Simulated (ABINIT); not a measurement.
# Excitons of K2Se (Fm-3m): kernels and approximations, part 3 of 3

Aim: the absorption spectrum of K2Se (Fm-3m) with electron-hole interaction, and what each part of the kernel does.

ABINIT 10.8.3; LDA and many-body steps on it, plane waves. Known limits of the many-body steps: not at the basis limit; exchange with frozen shells missing; no spin-orbit coupling; coarse k mesh; bindings not settled in the k mesh.

So far. Step 11 (Empty states on the mesh, 4×4×4 mesh, 32 bands): On this mesh the gap is 2.005 eV.

## Step 13: Window without empty bands

Level of this step: Bethe-Salpeter equation on LDA with a scissors shift, plane waves, norm-conserving pseudopotentials (ABINIT).

Contents of run.abi:

```
acell 3*1.0 Angstrom
rprim 
  -0.000000000000 3.838000000000 3.838000000000
  3.838000000000 -0.000000000000 3.838000000000
  3.838000000000 3.838000000000 -0.000000000000
ntypat 2
znucl 19 34
natom 3
typat 1 1 2
xred 
  0.250000000000 0.250000000000 0.250000000000
  0.750000000000 0.750000000000 0.750000000000
  0.000000000000 0.000000000000 0.000000000000
pp_dirpath "pseudos"
pseudos "K.upf, Se.upf"
ecut 39
ngkpt 2 2 2
nshiftk 1
shiftk 0 0 0
kptopt 1
chksymbreak 0
istwfk *1
occopt 1
irdwfk 1
optdriver 99
bs_calctype 1
mbpt_sciss 1.674 eV
bs_loband 15
nband 17
bs_exchange_term 1
bs_coulomb_term 11
bs_coupling 0
bs_algorithm 1
bs_freq_mesh 0 7 0.05 eV
zcut 0.15 eV
ecuteps 3.6
ecutwfn 19.5
inclvkb 2
irdscr 1
indata_prefix "in"
outdata_prefix "out"
tmpdata_prefix "tmp"
```

Started as:

```sh
$ OMP_NUM_THREADS=1 mpirun -n 4 abinit run.abi > log
```

Numbers of over 12 decimals in the logs are rounded to 6 here.

The log of the run:

```text
.Version 10.8.3 of ABINIT. v10.8.2 released Aug 2026.

 Symmetries : space group Fm -3 m (#225); Bravais cF (face-center cubic)
================================================================================
 Values of the parameters that define the memory need of the present run
     intxc =       0    ionmov =       0      iscf =       7    lmnmax =       6
     lnmax =       6     mgfft =      45  mpssoang =       3    mqgrid =    3001
     natom =       3  nloc_mem =       1    nspden =       1   nspinor =       1
    nsppol =       1      nsym =      48    n1xccc =    2501    ntypat =       2
    occopt =       1   xclevel =       1
-    mband =          17        mffmem =           1         mkmem =           1
       mpw =        3142          nfft =       91125          nkpt =           3
================================================================================
  Rough estimation (10% accuracy) of disk space for files :
================================================================================

--------------------------------------------------------------------------------
------------- Echo of variables that govern the present computation ------------
--------------------------------------------------------------------------------
 -outvars: echo values of preprocessed input variables --------
            acell      1.8897261259E+00  1.8897261259E+00  1.8897261259E+00 Bohr

     bs_algorithm           1
     bs_freq_mesh      0.00000000E+00  2.57245255E-01  1.83746611E-03 Hartree
        bs_loband          15
      chksymbreak           0
             ecut      1.95000000E+01 Hartree
          ecuteps      3.60000000E+00 Hartree
          ecutwfn      1.95000000E+01 Hartree
-          fftalg         312
           irdscr           1
[...]
- 19.00000   9.00000  180309                  znucl, zion, pspdat
12 -1012 2 -1 2170                            pspcod,pspxc,lmax,lloc,mmax
     nproj     2     2     2
  pspatm : epsatm=    8.21740868
         --- l  ekb(1:nproj) -->
[...]
pspatm: atomic psp has been read  and splines computed

- Se Generated using ONCVPSP code by D. R. Hamann
- 34.00000  16.00000  180309                  znucl, zion, pspdat
12 -1012 2 -1 1198                            pspcod,pspxc,lmax,lloc,mmax
     nproj     2     2     2
  pspatm : epsatm=   28.37707470
         --- l  ekb(1:nproj) -->
[...]
1    6.949173    1.327817
             2   -9.354314   -4.214768
 pspatm: atomic psp has been read  and splines computed

   1.52360433E+03                                ecore*ucvol(ha*bohr**3)
--------------------------------------------------------------------------------

 ==== K-mesh for the wavefunctions ====
 Number of points in the irreducible wedge :     3
 Reduced coordinates and weights :

     1)     0.00000000E+00  0.00000000E+00  0.00000000E+00       0.12500
     2)     5.00000000E-01  0.00000000E+00  0.00000000E+00       0.50000
     3)     5.00000000E-01  5.00000000E-01  0.00000000E+00       0.37500

 Together with 48 symmetry operations and time-reversal symmetry
 yields     8 points in the full Brillouin Zone.

 ==== Q-mesh for the screening function ====
 Number of points in the irreducible wedge :     3
 Reduced coordinates and weights :

     1)     0.00000000E+00  0.00000000E+00  0.00000000E+00       0.12500
     2)     5.00000000E-01  0.00000000E+00  0.00000000E+00       0.50000
     3)     5.00000000E-01  5.00000000E-01  0.00000000E+00       0.37500

 Together with 48 symmetry operations and time-reversal symmetry
 yields     8 points in the full Brillouin Zone.

--- !ERROR
message: |
    BSp%nbnds cannot be smaller than homo
    while BSp%nbnds = 17 and Dtset%nelect =    34.00

--- !ERROR
message: |
    BSp%nbnds cannot be smaller than homo
    while BSp%nbnds = 17 and Dtset%nelect =    34.00

--- from the log ---
BSp%nbnds cannot be smaller than homo
    while BSp%nbnds = 17 and Dtset%nelect =    34.00
```

The run stopped with an error.

The program's words: BSp%nbnds cannot be smaller than homo while BSp%nbnds = 17 and Dtset%nelect =    34.00

The fault put into this input: window without empty bands.

## Step 14: The runs together

```
                           run   mesh  transitions  broadening (eV)  direct gap (eV)  lowest state (eV)  binding (eV)  mesh cell's term (eV)  tallest peak (eV)  height
                      excitons  2×2×2           96             0.15            3.712              2.959         0.753                  0.892               3.00    15.3
    triplet (no exchange term)  2×2×2           48             0.15            3.712              2.877         0.835                  0.892                  -       -
           beyond Tamm-Dancoff  2×2×2           48             0.15            3.712              2.960         0.752                  0.892               2.95    15.8
               model screening  2×2×2           96             0.15            3.712                  -             -                  0.892               3.00    14.3
denser, shifted k mesh (4×4×4)  4×4×4         1152             0.15            3.816                  -             -                  0.446               6.00    4.84
denser, shifted k mesh (4×4×4)  4×4×4         1152             0.15            3.816                  -             -                  0.446               6.00    4.84
```

## Step 15: What came out

```yaml
excitons: lowest state 2.959 eV (not settled in the k mesh)
triplet_no_exchange_term: lowest state 2.877 eV (not settled in the k mesh)
beyond_tamm_dancoff: lowest state 2.960 eV (not settled in the k mesh)
model_screening: tallest peak 3.0 eV
denser_shifted_k_mesh_4x4x4: tallest peak 6.0 eV
denser_shifted_k_mesh_4x4x4: tallest peak 6.0 eV
```

On the 2×2×2 mesh the lowest exciton lies at 2.959 eV, 0.753 eV below the direct gap; one cell of the mesh carries a screened Coulomb term of 0.89 eV, so this binding is not shown settled. Triplet (no exchange term), against «excitons (2×2×2)»: the lowest state moves by −0.082 eV (keys changed: nband, bs_exchange_term and bs_freq_mesh). Triplets are dark. Beyond Tamm-Dancoff, against «excitons (2×2×2)»: the lowest state stays within 0.01 eV (keys changed: nband, bs_coupling and bs_freq_mesh). Model screening, against «excitons (2×2×2)»: the tallest peak stays (keys changed: bs_coulomb_term, bs_algorithm, irdscr, mdf_epsinf, irdden, bs_haydock_niter and bs_haydock_tol). Denser, shifted k mesh (4×4×4), against «model screening (2×2×2)»: the tallest peak goes from 3.00 eV to 6.00 eV (keys changed: ngkpt, shiftk, kptopt, nband, ecuteps and the band window). Denser, shifted k mesh (4×4×4), against «denser, shifted k mesh (4×4×4)»: the tallest peak stays. For «beyond Tamm-Dancoff» the program prints the energy to 0.01 eV alone, so further digits and smaller shifts mean nothing. A rigid shift treats all transitions alike. In the G0W0 table the openings from the upper filled bands to the empty bands at the same k run from +1.61 to +2.59 eV (median +2.37), where the shift is +1.67 eV, so peaks stand off by such differences. Lines within a few meV of each other can be one level split by numerical noise, or distinct levels. Screening is static and electronic alone, and only transitions inside the band window count. The 2×2×2 mesh is coarse for this cell, which bears on the long-range parts of exchange and screening. The norm-conserving file of at least one element keeps a d shell over frozen s and p shells of the same row. Exchange with those shells is missing from the self-energy, an error of 0.3 to 0.9 eV in cases checked, whose sign depends on which edge lies on those atoms. The many-body steps are scalar-relativistic: spin-orbit coupling is not in them.

[Paths, hosts, dates, memory and timing lines, banners, echoed tables and standing remarks are left out of the program output.]

[Logs are printed without paths, hosts, clocks, repeated set-up lines and the standing remarks that a program may print on its own settings, such as how far it seeks lower states.]

[Runs of the session that timed out or met a known fault of the program may be left out.]

[Hosts, paths, dates, database ids (printed as entryN), source tags and the programs' standing remarks are cut or masked in the printed files.]

[G0W0 gaps are taken among the corrected bands and points alone; a level outside them can change the order at an edge.]

[Where the unnamed code stands beside ABINIT at settings called matched, ABINIT's density can come from a denser mesh and the files from another edition; pairs whose starting gaps differed by over 0.03 eV were left out, so agreement reads better than it is.]
